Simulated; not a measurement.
# Phonons of SnS (Pnma) against volume, part 2 of 4

Wanted: Grüneisen parameters and pressure coefficients of the modes of SnS (Pnma).

DFT PBEsol+D3(BJ), scalar-relativistic, plane waves, PAW; PAW set soft_1.

So far: Set-up; Relaxation.

In doubt: the program warns that the response may not be converged on this k-mesh (step 5), which bears on the force constants and all frequencies.

## Step 2: Relaxation (continued)

Electrostatic potential energy in the ac plane at fractional y = 0.250, with atoms of S and Sn within 0.2 Å of it. With pseudopotentials it is smooth inside the atoms' cores, unlike the true potential.

Ten even steps from '_' (-31 eV) to '@' (13 eV), each cell a mean:
```
%%**--::::--##%%%%--______**@@@@@@@@@@@@@@@@@@@@@@@@@@@@@@@@@@
@@%%##****##%%@@@@##==--++%%@@@@@@@@@@@@@@@@@@@@@@@@@@@@@@@@@@
@@@@@@@@@@@@@@@@@@@@%%%%@@@@@@@@@@@@@@%%@@@@@@@@@@@@%%%%@@@@@@
@@@@@@@@@@@@@@@@@@@@@@@@@@@@@@@@@@%%**++**%%@@@@%%++--==##@@@@
@@@@@@@@@@@@@@@@@@@@@@@@@@@@@@@@%%==------++%%%%**..____--%%@@
@@@@@@@@@@@@@@@@@@@@@@@@@@@@@@@@**::##@@**::##%%==__..__..##@@
@@@@%%####%%@@@@@@@@@@@@@@@@@@%%**::%%@@##::**%%**..____--%%@@
@@##++----++##@@@@@@%%%%@@@@@@@@##--==**==--##%%%%**--==##@@@@
%%==--**++::++%%@@##====**%%@@@@%%**----==**%%@@@@@@%%@@@@@@@@
%%--++@@@@====%%%%--______**@@@@@@%%%%##%%%%@@@@@@@@@@@@@@@@@@
%%====@@%%--==%%##..__..__==%%@@@@@@@@@@@@@@@@@@@@@@@@@@@@@@@@
```
Columns run along a (10.9 Å; values clipped at the 3rd and 97th percentile), rows up along c (4.1 Å). Atoms in or near the plane, at fractional coordinates: S at (0.85, 0.48), S at (0.35, 0.02), Sn at (0.12, 0.09), Sn at (0.62, 0.41).

In this step the volume went from 24.19 to 22.23 Å³/atom.

## Step 3: Bringing the structure to rest

The relaxation is repeated from its end, on the mesh and smearing that suit the cell and gap now reached.

The input, input.yaml:

```yaml
crystal:
  lattice:
    - [10.9397411101, 0.0, 0.0]
    - [0.0, 3.957157058, 0.0]
    - [0.0, 0.0, 4.1075616246]
  atoms:
    - { symbol: S, position: [0.854383885, 0.25, 0.4781173212] }
    - { symbol: S, position: [0.645616115, 0.75, 0.9781173212] }
    - { symbol: S, position: [0.354383885, 0.25, 0.0218826788] }
    - { symbol: S, position: [0.145616115, 0.75, 0.5218826788] }
    - { symbol: Sn, position: [0.1173055674, 0.25, 0.0912852432] }
    - { symbol: Sn, position: [0.3826944326, 0.75, 0.5912852432] }
    - { symbol: Sn, position: [0.6173055674, 0.25, 0.4087147568] }
    - { symbol: Sn, position: [0.8826944326, 0.75, 0.9087147568] }
kpoints:
  mp_grid: { grid: [4, 8, 8] }
hamiltonian:
  xc: pbesol
  dispersion: d3bj
  pseudopotentials: { kind: paw, paw: { folder: soft_1 }, xc_functional: pbe }
scf:
  occupations: { method: gaussian, width: 0.02 }
output:
  forces: true
  stress: true
  eigenvalues: true
  write_density: true
  write_potential: true
  elf: true
  volumetric_format: npy
relax:
  adjacent_minimum: "off"
  f_tol: 0.005
  max_steps: 80
  cell: { stress_tol: 0.05 }
```

On the command line:

```sh
$ dft run input.yaml --threads 4 --pin off --max-ram 16384MiB --backend cpu --events-out ev --progress --plain --runs-dir out
```

Numbers of over 12 decimals in the logs are rounded to 6 here.

Log:

```text
[...]
Crystal: 8 atoms, lattice volume = 177.817 Å³
Basis set: ecut = 420 eV, 3489 PW (Γ), exchange–correlation on 150×54×60 points (8 copies of the dense FFT grid, shifted against one another)
Bands: 48, of which v1, the nominal top of the filled ones, is band 40 counted from 1 (39 counted from 0)
Symmetry: 8 space group operations
[...]
k-points: 75 of 256
[...]
- [0, 0, 4.110194]
  atoms:
    - { symbol: S, position: [0.855248, 0.25, 0.475967] }
    - { symbol: S, position: [0.644752, 0.75, 0.975967] }
    - { symbol: S, position: [0.355248, 0.25, 0.024033] }
    - { symbol: S, position: [0.144752, 0.75, 0.524033] }
    - { symbol: Sn, position: [0.117243, 0.25, 0.092708] }
    - { symbol: Sn, position: [0.382757, 0.75, 0.592708] }
    - { symbol: Sn, position: [0.617243, 0.25, 0.407292] }
    - { symbol: Sn, position: [0.882757, 0.75, 0.907292] }
[key lines of the parts left out:]
SCF converged after 5 iterations
Free energy (F): -27345.473191 eV
Fermi energy:    9.826448 eV
P = ⅓ Tr σ = 0.0157 GPa (0.157 kbar)
```

The job ended after 19 s (4 threads of AMD EPYC 9R45, shared host; peak memory 0.89 GiB).

The steps of the relaxation:

| step | energy less that of the first step (eV) | largest force component (eV/Å) | pressure (GPa) | volume (Å³) |
| --- | --- | --- | --- | --- |
| 1 | 0.0000 | 0.0258 | -0.09 | 177.82 |
| 2 | 0.0031 | 0.0449 | 0.35 | 175.81 |
| 3 | -0.0011 | 0.0038 | 0.02 | 177.17 |
| 4 | -0.0010 | 0.0100 | 0.01 | 177.26 |
| 5 | -0.0011 | 0.0032 | 0.02 | 177.21 |
| 6* | -0.0010 | 0.0032 | 0.02 | 177.21 |

Relaxation steps marked * repeat the geometry before them on a plane-wave basis chosen anew for their cell, so energy and pressure can jump there. Relaxation steps 2, 4 were tried and not accepted.

Forces are held to the 8 operations that the run works with; a distortion that breaks them can't arise in this run.

| conventional cell, symmetrised | before | after | change |
| --- | --- | --- | --- |
| a (Å) | 10.940 | 10.905 | -0.3 % |
| b (Å) | 3.957 | 3.954 | -0.1 % |
| c (Å) | 4.108 | 4.110 | +0.1 % |
| volume (Å³/atom) | 22.23 | 22.15 | -0.3 % |

The atoms that moved most (Å, as changes of fractional coordinates times the final cell):

| atom | dx | dy | dz | length |
| --- | --- | --- | --- | --- |
| S3 | 0.009 | 0.000 | 0.009 | 0.013 |
| S4 | -0.009 | 0.000 | 0.009 | 0.013 |
| S2 | -0.009 | 0.000 | -0.009 | 0.013 |
| S1 | 0.009 | 0.000 | -0.009 | 0.013 |
| Sn6 | 0.001 | 0.000 | 0.006 | 0.006 |
| Sn8 | 0.001 | 0.000 | -0.006 | 0.006 |
| Sn5 | -0.001 | 0.000 | 0.006 | 0.006 |
| Sn7 | -0.001 | 0.000 | -0.006 | 0.006 |

This step gave:

| Quantity | Value |
| --- | --- |
| pressure | 0.01568 GPa |
| gap on the k-mesh | 0.4468 eV |
| volume per atom | 22.15 Å³ |

In this step the volume went from 22.23 to 22.15 Å³/atom.

## Step 4: Tight relaxation

Phonons need small forces and stress, so the relaxation is finished with tight tolerances on 4×8×8 k points.

The input, input.yaml:

```yaml
crystal:
  lattice:
    - [10.9052878767, 0.0, 0.0]
    - [0.0, 3.9535439703, 0.0]
    - [0.0, 0.0, 4.1101939401]
  atoms:
    - { symbol: S, position: [0.8552478388, 0.25, 0.4759666748] }
    - { symbol: S, position: [0.6447521612, 0.75, 0.9759666748] }
    - { symbol: S, position: [0.3552478388, 0.25, 0.0240333252] }
    - { symbol: S, position: [0.1447521612, 0.75, 0.5240333252] }
    - { symbol: Sn, position: [0.1172433573, 0.25, 0.0927083826] }
    - { symbol: Sn, position: [0.3827566427, 0.75, 0.5927083826] }
    - { symbol: Sn, position: [0.6172433573, 0.25, 0.4072916174] }
    - { symbol: Sn, position: [0.8827566427, 0.75, 0.9072916174] }
kpoints:
  mp_grid: { grid: [4, 8, 8] }
hamiltonian:
  xc: pbesol
  dispersion: d3bj
  pseudopotentials: { kind: paw, paw: { folder: soft_1 }, xc_functional: pbe }
scf:
  occupations: { method: fixed }
output:
  forces: true
  stress: true
  eigenvalues: true
relax:
  adjacent_minimum: "off"
  f_tol: 0.001
  max_steps: 60
  cell: { stress_tol: 0.01 }
```

Log:

```text
[...]
Crystal: 8 atoms, lattice volume = 177.209 Å³
Basis set: ecut = 420 eV, 3489 PW (Γ), exchange–correlation on 150×54×60 points (8 copies of the dense FFT grid, shifted against one another)
Bands: 48, of which v1, the nominal top of the filled ones, is band 40 counted from 1 (39 counted from 0)
Symmetry: 8 space group operations
[...]
k-points: 75 of 256
[...]
- [0.0, 0.0, 4.111943]
  atoms:
    - { symbol: S, position: [0.855281, 0.25, 0.475820] }
    - { symbol: S, position: [0.644719, 0.75, 0.975820] }
    - { symbol: S, position: [0.355281, 0.25, 0.024180] }
    - { symbol: S, position: [0.144719, 0.75, 0.524180] }
    - { symbol: Sn, position: [0.117194, 0.25, 0.093148] }
    - { symbol: Sn, position: [0.382806, 0.75, 0.593148] }
    - { symbol: Sn, position: [0.617194, 0.25, 0.406852] }
    - { symbol: Sn, position: [0.882806, 0.75, 0.906852] }
[key lines of the parts left out:]
SCF converged after 6 iterations
Free energy (F): -27345.473199 eV
Fermi energy:    9.598243 eV
P = ⅓ Tr σ = -0.0031 GPa (-0.031 kbar)
```

The job ended after 14 s (4 threads; peak memory 0.86 GiB; 54 s of CPU time).

Little changed from the start: no atom moved by 0.005 Å and no cell edge by 0.1 %.

This step gave:

```
pressure          : -0.003057 GPa
gap on the k-mesh : 0.4507 eV
volume per atom   : 22.16 Å³
```

The largest force component left is 0.78 meV/Å and the pressure is -0.003 GPa, within the tolerances set. The cell now holds 22.16 Å³/atom.

## Step 5: Zone-centre response at rest

The modes at rest are the reference of the series, and the response to a field gives the dielectric tensor and the Born charges.

input.yaml, the sections that differ from step 4:

```yaml
crystal:
  lattice:
    - [10.9044658275, 0.0, 0.0]
    - [0.0, 3.9532612311, 0.0]
    - [0.0, 0.0, 4.1119430884]
  atoms:
    - { symbol: S, position: [0.8552813395, 0.25, 0.4758200643] }
    - { symbol: S, position: [0.6447186605, 0.75, 0.9758200643] }
    - { symbol: S, position: [0.3552813395, 0.25, 0.0241799357] }
    - { symbol: S, position: [0.1447186605, 0.75, 0.5241799357] }
    - { symbol: Sn, position: [0.1171935832, 0.25, 0.0931476315] }
    - { symbol: Sn, position: [0.3828064168, 0.75, 0.5931476315] }
    - { symbol: Sn, position: [0.6171935832, 0.25, 0.4068523685] }
    - { symbol: Sn, position: [0.8828064168, 0.75, 0.9068523685] }
output:
  eigenvalues: true
phonons:
  method: dfpt
  dielectric: true
  rigid_motions: translations
# kpoints, hamiltonian, scf: as in step 4
# relax: removed
```

Log:

```text
[...]
Crystal: 8 atoms, lattice volume = 177.258 Å³
Basis set: ecut = 420 eV, 3489 PW (Γ), exchange–correlation on 160×60×60 points (8 copies of the dense FFT grid, shifted against one another)
Bands: 48, of which v1, the nominal top of the filled ones, is band 40 counted from 1 (39 counted from 0)
Symmetry: 8 space group operations
k-points: 132 of 256 (irreducible under 1 space group operation, time reversal used)
[...]
SCF iter   1: F=—  HF=-27345.701661 eV  |F-HF|=—  |Δ(HF+E_count)|=         —  Δρ=2.17e-2  dr2=9.63e-1  ethr=3.10e-3  ⟨swp⟩=5.0  Hψ=22283  notcnv=0  defer=585
[...]
SCF iter  10: F=-27345.473199 eV  HF=-27345.473199 eV  |F-HF|=1.09e-11  |Δ(HF+E_count)|=  1.09e-10  Δρ=1.37e-7  dr2=3.76e-11  ethr=1.00e-12  ⟨swp⟩=17.2  Hψ=46353  notcnv=0
SCF 1 converged in 10 iterations: F = -27345.473199 eV  dr2 = 3.76e-11
[...]
DFPT response loops at Γ: preconditioner auto → Resta (q_TF=auto, 2.389 Å⁻¹)  ε∞=11.5 (no band partly filled); β = 1.00, the filter's whole step (`scf.mixing.beta` (0.50) is not read by the response loops at its default; to damp them type it under 1.00, their step now; it binds the ground state too); Broyden in place of MSR1
── the response to a field inside a basis, on 8×18×18 k-points: an SCF that follows is theirs, and a resumed run solves both again ──
Bands: 41, of which v1, the nominal top of the filled ones, is band 40 counted from 1 (39 counted from 0)
k-points: 324 of 2592
[...]
Eigensolver: Dense (324 Hₖ)
SCF iter   1: F=—  HF=-27345.330338 eV  |F-HF|=—  |Δ(HF+E_count)|=         —  Δρ=3.19e-4  dr2=6.19e-5  ethr=1.00e-1
[...]
SCF iter   4: F=-27345.330366 eV  HF=-27345.330366 eV  |F-HF|=5.29e-9  |Δ(HF+E_count)|=   7.24e-8  Δρ=3.90e-6  dr2=2.81e-8  ethr=4.11e-10
SCF 1 converged in 4 iterations: F = -27345.330366 eV  dr2 = 2.81e-8
[...]
WARN: field response: inside a basis, on 8×18×18 points, no mesh in reach settles it: take ε∞, Z* and everything formed from them with what they may err, as stated (eps_inf_uncertainty, zstar_uncertainty_e), and compare with field_mesh: kpoints on a denser kpoints.mp_grid
WARN: field response: ε∞ stands inside a basis, on 8×18×18 points; the force constants stand on the 4×8×8 k-mesh, whose period is 4.63 times the interband length at k = (0.0000, 0.2500, 0.0000), direct gap 1.040 eV, under 14: take them and everything formed from them as unconverged, and compare with a denser kpoints.mp_grid
SCF converged after 10 iterations
Free energy (F): -27345.473199 eV
[...]
Internal energy: -27345.473199 eV  (E = F + TS)
E sigma→0 (E₀):  -27345.473199 eV
Fermi energy:    9.598243 eV
[...]
--- Band table (eV; the first three rows and the last of 132) ---
  k-point 0: bands = [... 36 lower, 7.3746, 8.1119, 8.6176, 8.7092, 10.0489, 12.5024, 12.5875, 12.7861, ... 4 higher]
  k-point 1: bands = [... 36 lower, 7.4263, 8.4592, 8.5101, 8.7483, 10.1055, 12.0306, 12.6851, 12.6877, ... 4 higher]
  k-point 2: bands = [... 36 lower, 8.1166, 8.3982, 8.7148, 9.2161, 10.5116, 10.9202, 11.7041, 12.0295, ... 4 higher]
  k-point 131: bands = [... 36 lower, 7.5980, 7.5980, 7.5980, 7.5980, 11.9451, 11.9451, 11.9451, 11.9451, ... 4 higher]
--- Phonons (Γ-DFPT): 6 representative perturbations + reference, on 132 of 256 k-points (Σ response iterations 18) ---
  k mesh reduced under 1 symmetry operation, with k and −k counted as one. Each operation leaves every solved perturbation unchanged. A smaller set is not considered because the run solves the response to a homogeneous field
  ASR residual: 5.621e-5 → 0.000e0 eV/Å²; symmetrization residual: 4.162e-6 eV/Å²
  pairwise dispersion correction: d3bj (s6 = 1.0, s8 = 2.9491, a1 = 0.4466, a2_bohr = 6.1742), with the weights of each atom's references fixed at the reference crystal's, and the forces and stress that the weights' published response gives there kept as a pressure on the atom's counted neighbours (hamiltonian.dispersion)
  ASR residual per site (eV/Å²): 3.15e-5 3.15e-5 3.15e-5 3.15e-5 5.62e-5 5.62e-5 5.62e-5 5.62e-5
  Γ frequencies (cm⁻¹): 0.00 0.00 0.00 37.47 52.17 54.95 61.43 69.59 70.34 84.39 100.45 100.92 128.02 159.65 163.95 182.05 184.38 190.71 208.76 209.54 219.42 231.32 236.13 278.99
  ε∞ (high-frequency dielectric tensor):
       19.962775     0.000000     0.000000
        0.000000    28.208581     0.000000
        0.000000     0.000000    21.013990
  ε⁰ (static dielectric tensor: ions relaxed, cell fixed):
       42.429565     0.000000     0.000000
        0.000000    89.675164     0.000000
        0.000000     0.000000    50.072954
  ε⁰ − ε∞ (ionic part):
       22.466790     0.000000     0.000000
        0.000000    61.466583     0.000000
        0.000000     0.000000    29.058964
  softest optical mode at Γ: 37.47 cm⁻¹; the repairs (sum rule, projections) moved no ω² at Γ by more than (1.06 cm⁻¹)²
  Born effective charges Z* (e; rows j = field, columns β = displacement):
    site 0:
        -4.07898    0.00000   -0.55782
         0.00000   -4.78532    0.00000
        -0.43245    0.00000   -4.04313
    site 1:
        -4.07898    0.00000    0.55782
        -0.00000   -4.78532    0.00000
         0.43245    0.00000   -4.04313
    site 2:
        -4.07898    0.00000    0.55782
        -0.00000   -4.78532    0.00000
         0.43245    0.00000   -4.04313
    site 3:
        -4.07898    0.00000   -0.55782
        -0.00000   -4.78532    0.00000
        -0.43245    0.00000   -4.04313
    site 4:
         4.07898    0.00000    0.13057
        -0.00000    4.78532    0.00000
        -0.45028    0.00000    4.04313
    site 5:
         4.07898   -0.00000   -0.13057
         0.00000    4.78532    0.00000
         0.45028    0.00000    4.04313
    site 6:
         4.07898   -0.00000   -0.13057
        -0.00000    4.78532    0.00000
         0.45028    0.00000    4.04313
    site 7:
         4.07898    0.00000    0.13057
         0.00000    4.78532    0.00000
        -0.45028    0.00000    4.04313
  Z* charge neutrality: 3.191e-2 e pre-enforcement
  solved inside a basis spanned on kpoints, on 8×18×18 k-points, which do not settle them: ε∞ is read to err by 1.8e2, Z* by 3.2e1 e (field_mesh: kpoints solves on kpoints); Z* is corrected for what the basis lacks
  optical modes at Γ without the LO–TO term, one row a degenerate level:
      ω (cm⁻¹)  modes    IR ((D/Å)²/amu)
         37.47      1             0.0000
         52.17      1             0.0000
         54.95      1             0.0000
         61.43      1             0.0428
         69.59      1             0.0000
         70.34      1             0.0000
         84.39      1             0.0000
[...]
optical modes at Γ + LO–TO along q̂ = [1.0000, 0.0000, 0.0000]:
      ω (cm⁻¹)  modes    IR ((D/Å)²/amu)
[...]
optical modes at Γ + LO–TO along q̂ = [0.0000, 1.0000, 0.0000]:
      ω (cm⁻¹)  modes    IR ((D/Å)²/amu)
[...]
optical modes at Γ + LO–TO along q̂ = [0.0000, 0.0000, 1.0000]:
      ω (cm⁻¹)  modes    IR ((D/Å)²/amu)
[...]
128.02      1            83.7161
        159.65      1             0.0000
        182.05      1            60.9046
        184.38      1             0.0000
        190.71      1             0.0000
        208.76      1             0.7876
        209.54      1             0.0000
        219.42      1             0.0000
        224.61      1             9.4996
        236.13      1             0.0000
        252.82      1            50.5938
        278.99      1             0.0000
```

Run time: 2.7 min. Hardware: 4 threads; peak memory 4.8 GiB; 10 min of CPU time.

In the SCF lines HF is the Harris–Foulkes energy and dr2 the Hartree energy of the density residual, in eV; the loop may stop once dr2 is under the threshold and the program's other checks hold. Hψ counts applications of the Hamiltonian.

This step gave:

* sum-rule residual before enforcement: 5.62e-5 eV/Å²
* miss of the charge sum rule: 0.03191 e
* estimated error of the dielectric tensor: 180.0
* estimated error of the Born charges: 31.69 e
* point group: mmm
* highest optical mode at the zone centre (no LO-TO term): 279.0 cm⁻¹
* lowest optical zone-centre mode: 37.47 cm⁻¹
* mean high-frequency dielectric constant: 23.06
* largest Born charge (third of the trace): -4.302 e
* mean static dielectric constant: 60.73
* top of the zone-centre spectrum with the field: 279.0 cm⁻¹

Without the LO-TO term. Patterns of degenerate modes are one choice out of their space. Modes at Γ, with each element's share of the kinetic energy:

| mode | frequency (cm⁻¹) | symmetry | S % | Sn % |
| --- | --- | --- | --- | --- |
| 1 | 0.0 | acoustic | 21 | 79 |
| 2 | 0.0 | acoustic | 21 | 79 |
| 3 | 0.0 | acoustic | 21 | 79 |
| 4 | 37.5 | Ag | 8 | 92 |
| 5 | 52.2 | Au | 4 | 96 |
| 6 | 55.0 | B3g | 16 | 84 |
| 7 | 61.4 | B3u | 8 | 92 |
| 8 | 69.6 | B2g | 7 | 93 |
| 9 | 70.3 | B1g | 5 | 95 |
| 10 | 84.4 | B2g | 18 | 82 |
| 11 | 100.5 | Ag | 21 | 79 |
| 12 | 100.9 | B1u | 13 | 87 |
| 13 | 128.0 | B2u | 79 | 21 |
| 14 | 159.7 | B3g | 84 | 16 |
| 15 | 163.9 | B1u | 75 | 25 |
| 16 | 182.1 | B3u | 79 | 21 |
| 17 | 184.4 | Ag | 80 | 20 |
| 18 | 190.7 | Au | 96 | 4 |
| 19 | 208.8 | B3u | 92 | 8 |
| 20 | 209.5 | B1g | 95 | 5 |
| 21 | 219.4 | B2g | 94 | 6 |
| 22 | 231.3 | B1u | 91 | 9 |
| 23 | 236.1 | Ag | 91 | 9 |
| 24 | 279.0 | B2g | 82 | 18 |

Displacements in mode 4 (37.5 cm⁻¹), the largest set to 1:
```
S1   0.07  0.00  0.60
S2  -0.07  0.00  0.60
S3   0.07  0.00 -0.60
S4  -0.07  0.00 -0.60
Sn5  0.23  0.00 -1.00
Sn6 -0.23  0.00 -1.00
Sn7  0.23  0.00  1.00
Sn8 -0.23  0.00  1.00
```

Displacements in mode 9 (70.3 cm⁻¹), the largest set to 1:
```
S1   0.00 -0.44  0.00
S2   0.00  0.44  0.00
S3   0.00 -0.44  0.00
S4   0.00  0.44  0.00
Sn5  0.00  1.00  0.00
Sn6  0.00 -1.00  0.00
Sn7  0.00  1.00  0.00
Sn8  0.00 -1.00  0.00
```

High-frequency dielectric tensor, which the program warns is not settled by the k meshes in reach. Tensor:

|  | x | y | z |
| --- | --- | --- | --- |
| x | 19.96 | 0 | 0 |
| y | 0 | 28.21 | 0 |
| z | 0 | 0 | 21.01 |

Static dielectric tensor, which the program warns is not settled by the k meshes in reach. Tensor:

|  | x | y | z |
| --- | --- | --- | --- |
| x | 42.43 | 0 | 0 |
| y | 0 | 89.67 | 0 |
| z | 0 | 0 | 50.07 |

Optical modes at the zone centre, without and with the macroscopic field of the longitudinal modes; each column is sorted by frequency, so a row need not hold one and the same mode. Modes with and without the field, by row:

| rank among optical modes | no field (cm⁻¹) | q along (1, 0, 0) (cm⁻¹) | q along (0, 1, 0) (cm⁻¹) | q along (0, 0, 1) (cm⁻¹) |
| --- | --- | --- | --- | --- |
| 1 | 37.5 | 37.5 | 37.5 | 37.5 |
| 2 | 52.2 | 52.2 | 52.2 | 52.2 |
| 3 | 55 | 55 | 55 | 55 |
| 4 | 61.4 | 61.5 | 61.4 | 61.4 |
| 5 | 69.6 | 69.6 | 69.6 | 69.6 |
| 6 | 70.3 | 70.3 | 70.3 | 70.3 |
| 7 | 84.4 | 84.4 | 84.4 | 84.4 |
| 8 | 100.5 | 100.5 | 100.5 | 100.5 |
| 9 | 100.9 | 100.9 | 100.9 | 104 |
| 10 | 128 | 128 | 159.7 | 128 |
| 11 | 159.7 | 159.7 | 163.9 | 159.7 |
| 12 | 163.9 | 163.9 | 182.1 | 182.1 |
| 13 | 182.1 | 184.4 | 184.4 | 184.4 |
| 14 | 184.4 | 190.7 | 190.7 | 190.7 |
| 15 | 190.7 | 208.3 | 208.8 | 208.8 |
| 16 | 208.8 | 209.5 | 209.5 | 209.5 |
| 17 | 209.5 | 219.4 | 219.4 | 219.4 |
| 18 | 219.4 | 231.3 | 228.2 | 224.6 |
| 19 | 231.3 | 236.1 | 231.3 | 236.1 |
| 20 | 236.1 | 265.6 | 236.1 | 252.8 |
| 21 | 279 | 279 | 279 | 279 |

Born charge (rows field, columns displacement) (e), principal values of the symmetric part by kind of site:

| atom | atoms with these values | low | middle | high | mean |
| --- | --- | --- | --- | --- | --- |
| S1 | 4 | -4.79 | -4.56 | -3.57 | -4.30 |
| Sn5 | 4 | 3.90 | 4.22 | 4.79 | 4.30 |

In full for S1:

```
-4.08  0.00 -0.56
 0.00 -4.79  0.00
-0.43  0.00 -4.04
```

Transverse modes. Infrared lines, with heights relative to the strongest:

| position (cm⁻¹) | lines merged | relative intensity |
| --- | --- | --- |
| 38 | 1 | 0.0 |
| 52 | 1 | 0.0 |
| 55 | 1 | 0.0 |
| 61 | 1 | 0.1 |
| 70 | 2 | 0.0 |
| 84 | 1 | 0.0 |
| 100 | 1 | 0.0 |
| 101 | 1 | 4.0 |
| 128 | 1 | 100 |
| 160 | 1 | 0.0 |
| 164 | 1 | 66 |
| 182 | 1 | 73 |
| 184 | 1 | 0.0 |
| 191 | 1 | 0.0 |
| 209 | 1 | 0.9 |
| 210 | 1 | 0.0 |
| 219 | 1 | 0.0 |
| 231 | 1 | 2.5 |
| 236 | 1 | 0.0 |
| 279 | 1 | 0.0 |

Before it was imposed, the acoustic sum rule was missed by 5.6e-5 eV/Å² and the charge sum rule by 0.032 e. The charge miss is large and points to the mesh or the basis. The lowest optical mode is real, 37.5 cm⁻¹.

The log warns of the k mesh: “the force constants stand on the 4×8×8 k-mesh, whose period is 4.63 times the interband length at k = (0.0000, 0.2500, 0.0000), direct gap 1.040 eV, under 14: take them and everything formed from them as unconverged”. So the frequencies of this run count as unconverged too.

(Part 2 of 4 ends here.)

[Logs are printed without paths, hosts, clocks, repeated set-up lines and the standing remarks that a program may print on its own settings, such as how far it seeks lower states.]

[Hosts, paths, dates, database ids (printed as entryN), source tags and the programs' standing remarks are cut or masked in the printed files.]
